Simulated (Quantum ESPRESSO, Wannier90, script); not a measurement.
# NaTiO2: a test of exchange couplings that could not be completed, part 2 of 2

Aim: exchange couplings of NaTiO2 from a Wannier model, and a test of them on the energies of other orders.

Quantum ESPRESSO, Wannier90 and TB2J; PBE with U = 3 eV on Ti, plane waves, collinear spins.

So far. Step 2 (Collinear state): The run ends ferromagnetic, in the typed pattern.

### Step 8. Order ferro +

Level of this step: PBE+U plane-wave DFT, collinear spins, PseudoDojo norm-conserving scalar-relativistic potentials (Quantum ESPRESSO).

order.in reads:

```
&control
  calculation = 'scf', prefix = 'w', outdir = './tmp', pseudo_dir = './pseudo'
/
&system
  ibrav = 0, nat = 4, ntyp = 3
  ecutwfc = 66
  occupations = 'smearing', smearing = 'fd', degauss = 0.003675
  nspin = 2
  starting_magnetization(2) = 0.125
/
&electrons
  conv_thr = 1e-07, mixing_beta = 0.25, mixing_mode = 'local-TF', electron_maxstep = 100
/
CELL_PARAMETERS angstrom
 1.50659145 0.86983098 5.39904549
 -1.50659145 0.86983098 5.39904549
 0.00000000 -1.73966196 5.39904549
ATOMIC_SPECIES
 Na 1.0 Na.upf
 Ti 1.0 Ti.upf
 O 1.0 O.upf
ATOMIC_POSITIONS crystal
 Na 0.00000000 0.00000000 0.00000000
 Ti 0.50000000 0.50000000 0.50000000
 O 0.76380361 0.76380361 0.76380361
 O 0.23619639 0.23619639 0.23619639
K_POINTS automatic
 12 12 12 0 0 0
HUBBARD ortho-atomic
 U Ti-3d 3.0
```

Started as:

```bash
$ OMP_NUM_THREADS=1 mpirun -n 4 pw.x -nk 4 -in order.in > order.out
```

What it wrote:

```text
[excerpt: banner, timings and solver notes left out]
[banner, memory and clock lines left out]
     bravais-lattice index     =            0
     lattice parameter (alat)  =      10.7193  a.u.
     unit-cell volume          =     286.4806 (a.u.)^3
     number of atoms/cell      =            4
     number of atomic types    =            3
     number of electrons       =        33.00
[...]
ewald contribution        =    -190.80328423 Ry
     Hubbard energy            =       0.17458125 Ry
     total magnetization       =     1.00 Bohr mag/cell
     absolute magnetization    =     1.10 Bohr mag/cell
     convergence has been achieved in  13 iterations
     XML data file, charge density, pseudopotentials, collected wavefunctions
                                        0.00s GPU  (    3994 calls)
     Hubbard U routines
     Hubbard U routines
[key lines of the parts left out:]
!    total energy              =    -276.49039261 Ry
the Fermi energy is    11.5641 ev
```

The job ended after 3.6 min (4 MPI ranks of Arm Neoverse V2, shared host; 14 min of CPU time).

The run ends ferromagnetic, with a largest moment of 0.71 μB and 0.000 eV an atom from the first run.

### Step 9. Order antiferro q=(1/2,1/2,1/2) +−

order.in reads:

```
&control
  calculation = 'scf', prefix = 'w', outdir = './tmp', pseudo_dir = './pseudo'
/
&system
  ibrav = 0, nat = 8, ntyp = 4
  ecutwfc = 66
  occupations = 'smearing', smearing = 'fd', degauss = 0.003675
  nspin = 2
  starting_magnetization(2) = 0.125
  starting_magnetization(3) = -0.125
/
&electrons
  conv_thr = 1e-07, mixing_beta = 0.25, mixing_mode = 'local-TF', electron_maxstep = 100
/
CELL_PARAMETERS angstrom
 3.01318290 1.73966196 10.79809098
 0.00000000 1.73966196 10.79809098
 1.50659145 -0.86983098 10.79809098
ATOMIC_SPECIES
 Na 1.0 Na.upf
 Ti1 1.0 Ti.upf
 Ti2 1.0 Ti.upf
 O 1.0 O.upf
ATOMIC_POSITIONS crystal
 Na 0.00000000 0.00000000 0.00000000
 Na 0.50000000 0.00000000 0.00000000
 Ti1 0.75000000 0.50000000 0.50000000
 Ti2 0.25000000 0.50000000 0.50000000
 O 0.61809819 0.76380361 0.76380361
 O 0.11809820 0.76380361 0.76380361
 O 0.88190181 0.23619639 0.23619639
 O 0.38190180 0.23619639 0.23619639
K_POINTS automatic
 12 12 12 0 0 0
HUBBARD ortho-atomic
 U Ti1-3d 3.0
 U Ti2-3d 3.0
```

What it wrote:

```text
[excerpt: banner, timings and solver notes left out]
[banner, memory and clock lines left out]
     bravais-lattice index     =            0
     lattice parameter (alat)  =      21.4386  a.u.
     unit-cell volume          =     572.9612 (a.u.)^3
     number of atoms/cell      =            8
     number of atomic types    =            4
     number of electrons       =        66.00
     number of Kohn-Sham states=           40
     kinetic-energy cutoff     =      66.0000  Ry
[...]
total energy              =    -552.97610865 Ry
     estimated scf accuracy    <       0.03071886 Ry
     total magnetization       =    -0.00 Bohr mag/cell
     absolute magnetization    =     2.17 Bohr mag/cell
     iteration #  6     ecut=    66.00 Ry     beta= 0.25
     total energy              =    -552.97771804 Ry
     estimated scf accuracy    <       0.01277010 Ry
     total magnetization       =    -0.00 Bohr mag/cell
     absolute magnetization    =     2.26 Bohr mag/cell
     iteration #  7     ecut=    66.00 Ry     beta= 0.25
     iteration #  7     ecut=    66.00 Ry     beta= 0.25
```

Wall time 37 min (4 MPI ranks).

The run was cut off at its time limit.

### Step 10. Order antiferro q=(0,1/2,1/2) +−

order.in reads:

```
&control
  calculation = 'scf', prefix = 'w', outdir = './tmp', pseudo_dir = './pseudo'
/
&system
  ibrav = 0, nat = 8, ntyp = 4
  ecutwfc = 66
  occupations = 'smearing', smearing = 'fd', degauss = 0.003675
  nspin = 2
  starting_magnetization(2) = 0.125
  starting_magnetization(3) = -0.125
/
&electrons
  conv_thr = 1e-07, mixing_beta = 0.25, mixing_mode = 'local-TF', electron_maxstep = 100
/
CELL_PARAMETERS angstrom
 1.50659145 0.86983098 5.39904549
 -3.01318290 1.73966196 10.79809098
 -1.50659145 -0.86983098 10.79809098
ATOMIC_SPECIES
 Na 1.0 Na.upf
 Ti1 1.0 Ti.upf
 Ti2 1.0 Ti.upf
 O 1.0 O.upf
ATOMIC_POSITIONS crystal
 Na 0.00000000 0.00000000 0.00000000
 Na 0.00000000 0.50000000 0.00000000
 Ti1 0.50000000 0.00000000 0.50000000
 Ti2 0.50000000 0.50000000 0.50000000
 O 0.76380361 0.00000000 0.76380361
 O 0.76380361 0.50000000 0.76380361
 O 0.23619639 0.00000000 0.23619639
 O 0.23619639 0.50000000 0.23619639
K_POINTS automatic
 12 12 12 0 0 0
HUBBARD ortho-atomic
 U Ti1-3d 3.0
 U Ti2-3d 3.0
```

What it wrote:

```text
[excerpt: banner, timings and solver notes left out]
[banner, memory and clock lines left out]
     bravais-lattice index     =            0
     lattice parameter (alat)  =      10.7193  a.u.
     unit-cell volume          =     572.9612 (a.u.)^3
     number of atoms/cell      =            8
     number of atomic types    =            4
     number of electrons       =        66.00
     number of Kohn-Sham states=           40
     kinetic-energy cutoff     =      66.0000  Ry
[...]
total energy              =    -552.71815964 Ry
     estimated scf accuracy    <       1.16176529 Ry
     total magnetization       =    -0.00 Bohr mag/cell
     absolute magnetization    =     1.64 Bohr mag/cell
     iteration #  3     ecut=    66.00 Ry     beta= 0.25
     total energy              =    -552.95545081 Ry
     estimated scf accuracy    <       0.08367787 Ry
     total magnetization       =     0.00 Bohr mag/cell
     absolute magnetization    =     1.95 Bohr mag/cell
     iteration #  4     ecut=    66.00 Ry     beta= 0.25
     iteration #  4     ecut=    66.00 Ry     beta= 0.25
```

It took 22 min on 4 MPI ranks.

The run was cut off at its time limit.

### Step 11. What came out

```json
{"test of the couplings": "not completed"}
```

What this shows: Fewer than two orders converged with their typed signs and full moments, so there is no difference of energies to predict.

[Logs and program files are shortened in this print: banners, set-up blocks, solver, clock and traceback lines can be left out without a mark of their own.]

[Logs are printed without paths, hosts, clocks, repeated set-up lines and the standing remarks that a program may print on its own settings, such as how far it seeks lower states.]

[Hosts, paths, dates, database ids (printed as entryN), source tags and the programs' standing remarks are cut or masked in the printed files.]

[Where a cell is said to come from a database of computed structures, the database is the Materials Project.]

[Lattice constants of own cells that a recipe calls measured were typed without a cited source.]

[This study's Quantum ESPRESSO runs used version 7.5.]
